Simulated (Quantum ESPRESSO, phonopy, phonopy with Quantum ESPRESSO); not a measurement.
# Grüneisen parameters and expansion of AlP (F-43m), part 2 of 2

Which modes of AlP drive its thermal expansion?

What experiment has found for this phase:
- heat capacity C_P per formula unit 42 J/mol/K and bulk modulus 86 GPa near room temperature (given in “High-Throughput Prediction of Finite-Temperature Properties using the Quasi-Harmonic Approximation”, 2016, arXiv:1603.06924)

Quantum ESPRESSO 7.5; DFT LDA, scalar-relativistic, plane waves, PseudoDojo norm-conserving pseudopotentials.

So far. Step 17 (Self-consistent run, V/V0 1.03): The run ends at a pressure of -2.49 GPa. Step 18 (Zone-centre response): The Born charges sum to zero within 0.051 e; the rest is removed before use. Acoustic frequencies in this log differ from zero by the error of the sum rule, which ph.x does not impose.

The database entry behind the starting cell differs from later determinations by our own check (0.1 to 0.3 % short, probably kX units), so it need not match the best structure at ambient conditions.

**19. Forces on a displaced cell**

System of this step: AlP. The structure is monoclinic, space group Cm (No. 8). The conventional cell has a = 13.424 Å, b = 7.750 Å, c = 7.750 Å, α = 90.00°, β = 125.26°, γ = 90.00°. Nearest to Al lie 4 P at 2.36 to 2.39 Å. Nearest to Al lie 4 P at 2.37 Å. Nearest to Al lie 4 P at 2.37 Å. Farther neighbours are not listed.

Input file disp-00001.in:

```
 &control
    calculation='scf',
    prefix='x',
    outdir='./tmp',
    pseudo_dir='./pseudo',
    tprnfor=.true.,
    disk_io='none',
 /
 &system
    ibrav=0,
    nat=16,
    ntyp=2,
    ecutwfc=48.0,
    occupations='fixed',
    nbnd=34,
 /
 &electrons
    conv_thr=1.0d-11,
    mixing_beta=0.7,
    electron_maxstep=100,
 /
ATOMIC_SPECIES
 Al     26.9815  Al.upf
 P      30.9738  P.upf
CELL_PARAMETERS angstrom
     0.000000000    5.480247998    5.480247998
     5.480247998    0.000000000    5.480247998
     5.480247998    5.480247998    0.000000000
ATOMIC_POSITIONS crystal
 Al     0.002580565   0.000000000   0.000000000
 Al     0.500000000   0.000000000   0.000000000
 Al     0.000000000   0.500000000   0.000000000
 Al     0.500000000   0.500000000   0.000000000
 Al     0.000000000   0.000000000   0.500000000
 Al     0.500000000   0.000000000   0.500000000
 Al     0.000000000   0.500000000   0.500000000
 Al     0.500000000   0.500000000   0.500000000
 P      0.125000000   0.125000000   0.125000000
 P      0.625000000   0.125000000   0.125000000
 P      0.125000000   0.625000000   0.125000000
 P      0.625000000   0.625000000   0.125000000
 P      0.125000000   0.125000000   0.625000000
 P      0.625000000   0.125000000   0.625000000
 P      0.125000000   0.625000000   0.625000000
 P      0.625000000   0.625000000   0.625000000
K_POINTS automatic
 3 3 3 0 0 0
```

Run with:

```
OMP_NUM_THREADS=1 mpirun -n 4 pw.x -nk 4 -in disp-00001.in > disp-00001.out
```

It took 78 s on 4 MPI ranks of Arm Neoverse V1, shared host; 5.2 min of CPU time.

**20. Phonons, V/V0 1.03**

This step: DFT LDA, scalar-relativistic, plane waves, PseudoDojo norm-conserving pseudopotentials (phonopy with Quantum ESPRESSO 4.10.0 / 7.5).

Wall time 79 s (8 threads); 10 min of CPU time.

Phonopy, LO-TO term from ph.x's tensors. Phonon branches along the path, in cm⁻¹:

```csv
point,branch 1,branch 2,branch 3,branch 4,branch 5,branch 6
Γ,0,0,0,426,426,479
halfway,100,100,214,410,410,456
X,145,145,342,394,394,402
halfway,143,168,336,380,395,411
U,136,209,321,361,399,418
jump to K,136,209,321,361,399,418
halfway,85,140,216,416,417,437
Γ,0,0,0,426,426,479
halfway,74,74,203,418,418,451
L,107,107,332,386,410,410
halfway,127,183,315,370,406,417
W,170,202,322,350,400,418
halfway,157,173,332,370,398,413
X,145,145,342,394,394,402
```

No mode is imaginary beyond numerical noise along the path. The highest zone-centre mode (no LO–TO term) moved by -3.5 % for a volume change of +3.0 %.

The time given is that of the 2 pw.x runs on displaced cells behind this step.

**21. Self-consistent run, V/V0 0.97**

This step: DFT LDA, scalar-relativistic, plane waves, PseudoDojo norm-conserving pseudopotentials (Quantum ESPRESSO 7.5).

System of this step: AlP. The structure is cubic, space group F-43m (No. 216). The conventional cell has a = 5.372 Å, b = 5.372 Å, c = 5.372 Å, α = 90.00°, β = 90.00°, γ = 90.00°. Nearest to Al lie 4 P at 2.33 Å. Nearest to P lie 4 Al at 2.33 Å. Farther neighbours are not listed.

Input file scf.in:

```
 &control
    calculation='scf',
    prefix='x',
    outdir='./tmp',
    pseudo_dir='./pseudo',
    tprnfor=.true.,
    tstress=.true.,
 /
 &system
    ibrav=0,
    nat=2,
    ntyp=2,
    ecutwfc=48.0,
    occupations='fixed',
    nbnd=6,
 /
 &electrons
    conv_thr=1.0d-12,
    mixing_beta=0.7,
    electron_maxstep=100,
 /
ATOMIC_SPECIES
 Al     26.9815  Al.upf
 P      30.9738  P.upf
CELL_PARAMETERS angstrom
     0.000000000    2.685849785    2.685849785
     2.685849785    0.000000000    2.685849785
     2.685849785    2.685849785    0.000000000
ATOMIC_POSITIONS crystal
 Al     0.000000000   0.000000000   0.000000000
 P      0.250000000   0.250000000   0.250000000
K_POINTS automatic
 8 8 8 0 0 0
```

Run with:

```
OMP_NUM_THREADS=1 mpirun -n 8 pw.x -nk 8 -in scf.in > scf.out
```

It took 1.6 s on 8 MPI ranks.

The run ends at a pressure of 2.90 GPa.

**22. Born charges and dielectric tensor**

Input file ph.in:

```
phonons
 &inputph
    prefix='x',
    outdir='./tmp',
    fildyn='x.dyn',
    tr2_ph=1.0d-18,
    epsil=.true.,
 /
0.000000000 0.000000000 0.000000000
```

scf.in is that of step 21.

Run with:

```
OMP_NUM_THREADS=1 mpirun -n 8 ph.x -nk 8 -in ph.in > ph.out
```

It took 9.1 s on 8 MPI ranks; 71 s of CPU time.

ε∞:

```
8.53 0.00 0.00
0.00 8.53 0.00
0.00 0.00 8.53
```

The Born charges sum to zero within 0.052 e; the rest is removed before use. Acoustic frequencies in this log differ from zero by the error of the sum rule, which ph.x does not impose.

**23. Forces on a displaced cell**

System of this step: AlP. The structure is monoclinic, space group Cm (No. 8). The conventional cell has a = 13.158 Å, b = 7.597 Å, c = 7.597 Å, α = 90.00°, β = 125.26°, γ = 90.00°. Nearest to Al lie 4 P at 2.31 to 2.34 Å. Al has 4 P at 2.33 Å nearest. Nearest to Al lie 4 P at 2.33 Å. Nearest to Al lie 4 P at 2.33 Å. Farther neighbours are not listed.

disp-00001.in: that of step 19 with these lines changed.

```diff
@@ -25,7 +25,7 @@
 CELL_PARAMETERS angstrom
-     0.000000000    5.480247998    5.480247998
-     5.480247998    0.000000000    5.480247998
-     5.480247998    5.480247998    0.000000000
+     0.000000000    5.371699569    5.371699569
+     5.371699569    0.000000000    5.371699569
+     5.371699569    5.371699569    0.000000000
 ATOMIC_POSITIONS crystal
- Al     0.002580565   0.000000000   0.000000000
+ Al     0.002632712   0.000000000   0.000000000
  Al     0.500000000   0.000000000   0.000000000
```

Run with:

```
OMP_NUM_THREADS=1 mpirun -n 4 pw.x -nk 4 -in disp-00001.in > disp-00001.out
```

Run time: 54 s. Hardware: 4 MPI ranks; 3.6 min of CPU time.

**24. Lattice dynamics at this volume, V/V0 0.97**

This step: DFT LDA, scalar-relativistic, plane waves, PseudoDojo norm-conserving pseudopotentials (phonopy with Quantum ESPRESSO 4.10.0 / 7.5).

It took 55 s on 8 threads.

Phonopy, LO-TO term from ph.x's tensors. Phonon branches along the path, in cm⁻¹:

```csv
point,branch 1,branch 2,branch 3,branch 4,branch 5,branch 6
Γ,0,0,0,458,458,509
halfway,90,90,227,446,446,485
X,130,130,365,425,435,435
halfway,128,157,359,407,436,447
U,122,200,342,389,439,457
jump to K,122,200,342,389,439,457
halfway,77,138,226,451,452,466
Γ,0,0,0,458,458,509
halfway,67,67,214,452,452,481
L,96,96,342,421,447,447
halfway,116,179,327,401,444,456
W,160,193,344,374,441,457
halfway,145,162,355,396,438,451
X,130,130,365,425,435,435
```

No mode is imaginary beyond numerical noise along the path. The highest zone-centre mode (no LO–TO term) moved by +3.7 % for a volume change of -3.0 %.

The time given is that of the 2 pw.x runs on displaced cells behind this step.

**25. Ground state at this cell, V/V0 1.05**

This step: DFT LDA, scalar-relativistic, plane waves, PseudoDojo norm-conserving pseudopotentials (Quantum ESPRESSO 7.5).

System of this step: AlP. The structure is cubic, space group F-43m (No. 216). The conventional cell has a = 5.515 Å, b = 5.515 Å, c = 5.515 Å, α = 90.00°, β = 90.00°, γ = 90.00°. Al has 4 P at 2.39 Å nearest. Nearest to P lie 4 Al at 2.39 Å. Farther neighbours are not listed.

scf.in: that of step 22 with these lines changed.

```diff
@@ -25,5 +25,5 @@
 CELL_PARAMETERS angstrom
-     0.000000000    2.685849785    2.685849785
-     2.685849785    0.000000000    2.685849785
-     2.685849785    2.685849785    0.000000000
+     0.000000000    2.757745859    2.757745859
+     2.757745859    0.000000000    2.757745859
+     2.757745859    2.757745859    0.000000000
 ATOMIC_POSITIONS crystal
```

Run with:

```
OMP_NUM_THREADS=1 mpirun -n 8 pw.x -nk 8 -in scf.in > scf.out
```

The job ended after 2.1 s (8 MPI ranks; 16 s of CPU time).

The run ends at a pressure of -3.95 GPa.

**26. Born charges and dielectric tensor**

ph.in is that of step 22.

scf.in is that of step 25.

Run with:

```
OMP_NUM_THREADS=1 mpirun -n 8 ph.x -nk 8 -in ph.in > ph.out
```

Run time: 17 s. Hardware: 8 MPI ranks; 2.2 min of CPU time.

The Born charges sum to zero within 0.051 e; the rest is removed before use. Acoustic frequencies in this log differ from zero by the error of the sum rule, which ph.x does not impose.

**27. Forces on a displaced cell**

System of this step: AlP. Symmetry: Cm, No. 8, monoclinic system. The conventional cell has a = 13.510 Å, b = 7.800 Å, c = 7.800 Å, α = 90.00°, β = 125.26°, γ = 90.00°. Nearest to Al lie 4 P at 2.37 to 2.40 Å. Nearest to Al lie 4 P at 2.39 Å. Al has 4 P at 2.39 Å nearest. Farther neighbours are not listed.

disp-00001.in: that of step 23 with these lines changed.

```diff
@@ -25,7 +25,7 @@
 CELL_PARAMETERS angstrom
-     0.000000000    5.371699569    5.371699569
-     5.371699569    0.000000000    5.371699569
-     5.371699569    5.371699569    0.000000000
+     0.000000000    5.515491719    5.515491719
+     5.515491719    0.000000000    5.515491719
+     5.515491719    5.515491719    0.000000000
 ATOMIC_POSITIONS crystal
- Al     0.002632712   0.000000000   0.000000000
+ Al     0.002564075   0.000000000   0.000000000
  Al     0.500000000   0.000000000   0.000000000
```

Run with:

```
OMP_NUM_THREADS=1 mpirun -n 4 pw.x -nk 4 -in disp-00001.in > disp-00001.out
```

Run time: 87 s. Hardware: 4 MPI ranks; 5.8 min of CPU time.

**28. Lattice dynamics at this volume, V/V0 1.05**

This step: DFT LDA, scalar-relativistic, plane waves, PseudoDojo norm-conserving pseudopotentials (phonopy with Quantum ESPRESSO 4.10.0 / 7.5).

Run time: 87 s. Hardware: 8 threads; 11 min of CPU time.

Phonopy, LO-TO term from ph.x's tensors. Phonon branches along the path, in cm⁻¹:

```csv
point,branch 1,branch 2,branch 3,branch 4,branch 5,branch 6
Γ,0,0,0,416,416,470
halfway,102,102,210,400,400,448
X,149,149,334,381,381,395
halfway,147,171,329,370,383,400
U,140,211,314,353,387,406
jump to K,140,211,314,353,387,406
halfway,87,140,212,405,406,428
Γ,0,0,0,416,416,470
halfway,76,76,200,408,408,442
L,110,110,329,376,399,399
halfway,130,184,311,361,394,405
W,172,204,314,343,388,405
halfway,160,176,325,362,385,402
X,149,149,334,381,381,395
```

No mode is imaginary beyond numerical noise along the path. The highest zone-centre mode (no LO–TO term) moved by -5.7 % for a volume change of +5.0 %.

The time given is that of the 2 pw.x runs on displaced cells behind this step.

**29. Mode Grüneisen parameters**

This step: DFT LDA, scalar-relativistic, plane waves, PseudoDojo norm-conserving pseudopotentials (phonopy 4.10.0).

Numbers from this step:

```yaml
share_of_modes_with_a_negative_grueneisen_parameter: 0.333
```

Mean Grüneisen, by row:

```csv
T (K),heat-capacity-weighted mean,root mean square
50,-1.185,1.364
100,-0.581,1.259
200,0.105,1.249
300,0.284,1.255
500,0.381,1.259
800,0.415,1.26
```

Table of mean mode Grueneisen parameter by wavenumber:

```csv
wavenumber (cm⁻¹),mean mode Grueneisen parameter
8,-
25,-1.57
41,-1.29
58,-1.26
74,-1.43
90,-1.34
107,-1.49
123,-1.36
140,-1.13
156,-0.676
172,-0.413
189,-0.444
205,-0.265
222,0.709
238,0.867
254,0.868
271,0.812
287,0.857
304,0.848
320,0.846
337,0.98
353,1.09
370,1.21
386,1.25
402,1.27
419,1.47
435,1.38
452,1.07
468,1.04
484,1.03
```

Volume series, by row:

```csv
V/V0,V (Å³/atom),pressure (GPa),E - E0 (meV/atom),gap (eV),zero-point energy (meV/atom),lowest on the path (cm⁻¹),highest at Gamma without the LO-TO term (cm⁻¹)
0.97,19.38,2.902,5.315,1.36,58.06,0,457.6
0.985,19.67,1.396,1.3,1.39,57.27,0,449.3
1,19.97,0,0,1.42,56.48,0,441.2
1.015,20.27,-1.293,1.212,1.448,55.7,0,433.4
1.03,20.57,-2.491,4.753,1.474,54.92,0,425.8
1.05,20.97,-3.951,12.8,1.508,53.9,0,416
```

Optical frequency at Gamma without the LO-TO term, mode 4 against V/V0:

```csv
V/V0,"optical frequency at Gamma without the LO-TO term, mode 4 (cm⁻¹)"
0.9700,458
0.9850,449
1.0000,441
1.0150,433
1.0300,426
1.0500,416
```

Grüneisen at points, by row:

```csv
point,branch,frequency (cm⁻¹),mode Grüneisen parameter
Γ,4,441.2,1.2
Γ,6,493.8,1.02
X,1,138.7,-1.78
X,3,352.9,1.09
X,4,413.1,0.92
X,5,414,1.66
U,1,130,-1.77
U,2,205.2,-0.69
U,3,331.3,1.05
U,4,374.7,1.22
U,5,418.3,1.58
U,6,436.6,1.49
K,1,130,-1.77
K,2,205.2,-0.69
K,3,331.3,1.05
K,4,374.7,1.22
K,5,418.3,1.58
K,6,436.6,1.49
L,1,102.1,-1.76
L,3,337,0.46
L,4,403,1.46
L,5,428,1.41
W,1,165.3,-1.03
W,2,198.2,-0.73
W,3,332.6,1.13
W,4,361.8,1.11
W,5,420.3,1.63
W,6,437,1.52
```

**30. Free-energy fit**

Numbers from this step:

```
volume expansion coefficient at 300 K : 6.08 1e-6/K
isothermal bulk modulus at 300 K      : 86.05 GPa
C_P at 300 K                          : 20.55 J/mol-atom/K
Grüneisen parameter at 300 K          : 0.308
```

The energy (each curve on its own zero) by volume; values in meV/atom:

```csv
volume (Å³/atom),static,F at 0 K,F at 300 K,F at 900 K
19.375,5.32,7.33,7.26,9.33
19.675,1.3,2.51,2.56,4.01
19.974,0,0.42,0.51,1.19
20.274,1.21,0.85,0.93,0.7
20.574,4.75,3.62,3.62,2.39
20.973,12.8,10.7,10.5,7.76
```

Phonopy-qha, vinet fit of F(V) at each temperature; no electronic free energy. Qha vinet, by row:

```csv
T (K),fitted volume (Å³/atom),alpha_V (1e-6/K),B_T (GPa),C_P (J/mol-atom/K),Grueneisen
100,20.07,-4.13,87.81,8.49,-0.5142
150,20.06,-1.1,87.46,13.24,-0.08773
200,20.06,2.07,87.03,16.72,0.13
250,20.07,4.42,86.55,19.03,0.2431
300,20.07,6.08,86.05,20.55,0.3077
350,20.08,7.26,85.54,21.59,0.348
400,20.09,8.12,85.02,22.32,0.375
450,20.09,8.79,84.5,22.84,0.3942
500,20.1,9.31,83.97,23.23,0.4085
550,20.11,9.74,83.45,23.53,0.4196
600,20.12,10.11,82.93,23.77,0.4286
650,20.13,10.42,82.4,23.95,0.4361
700,20.14,10.7,81.88,24.1,0.4425
750,20.16,10.95,81.36,24.23,0.448
800,20.17,11.18,80.84,24.33,0.453
850,20.18,11.4,80.33,24.42,0.4575
```

Volume expansion coefficient, phonopy-qha, Vinet against temperature:

```csv
temperature (K),"volume expansion coefficient, phonopy-qha, Vinet (1e-6/K)"
75,-4.45
100,-4.13
125,-2.79
150,-1.1
175,0.57
200,2.07
225,3.35
250,4.42
275,5.32
300,6.08
325,6.71
350,7.26
375,7.72
400,8.12
425,8.48
450,8.79
475,9.07
500,9.31
525,9.54
550,9.74
575,9.93
600,10.1
625,10.3
650,10.4
675,10.6
700,10.7
725,10.8
750,10.9
775,11.1
800,11.2
825,11.3
850,11.4
875,11.5
```

The fit gives a volume expansion of 6.08 × 10⁻⁶/K at 300 K.

**31. What came out**

| Quantity | Value |
| --- | --- |
| volume expansion coefficient at 300 K | 6.08 1e-6/K |
| isothermal bulk modulus at 300 K | 86.05 GPa |
| C_P at 300 K | 20.55 J/mol-atom/K |
| Grüneisen parameter at 300 K | 0.308 |
| mean mode Grüneisen parameter at 300 K | 0.284 |

**Reading.** Near room temperature AlP expands by 6.08 × 10⁻⁶/K in volume by LDA, with C_P = 20.6 J/(mol K) per mole of atoms and B_T = 86.0 GPa. At low temperature the volume shrinks on warming, because modes with negative Grüneisen parameters outweigh the rest; the coefficient turns positive near 170 K. The q-mesh is coarse, and the expansion can converge slowly with it. C_P at room temperature is 82 % of the classical 3R an atom, so the stiffest modes are still partly frozen out. A measured bulk modulus near room temperature is 86 GPa (arXiv:1603.06924); the calculated 86.0 GPa agrees within half a per cent. The table does not say whether its value is isothermal or adiabatic. A measured heat capacity per formula unit near room temperature is 42 J/mol/K (arXiv:1603.06924); the calculated 41.1 J/mol/K differs by -2 %. The heat-capacity-weighted Grüneisen parameter goes from -1.19 at 50 K to 0.415 at 800 K; 33 % of the modes stiffen on expansion. Weighting γ by the density of states and each mode's heat capacity at 300 K, the lowest third of the frequency range (cuts at 170 and 330 cm⁻¹) pulls the cell inward, while the rest pushes it outward. Among the labelled points γ is largest for branch 5 at X (414 cm⁻¹, 1.7) and most negative for branch 1 at X (139 cm⁻¹, -1.8). The supercell is small: only its own wavevectors are exact, and branches between them are interpolated and can be misplaced.

[Logs are printed without paths, hosts, clocks, repeated set-up lines and the standing remarks that a program may print on its own settings, such as how far it seeks lower states.]

[Hosts, paths, dates, database ids (printed as entryN), source tags and the programs' standing remarks are cut or masked in the printed files.]

[A step with changed settings may run another functional than the one named; its input shows which.]

[Of the runs on displaced cells, only some may be shown.]
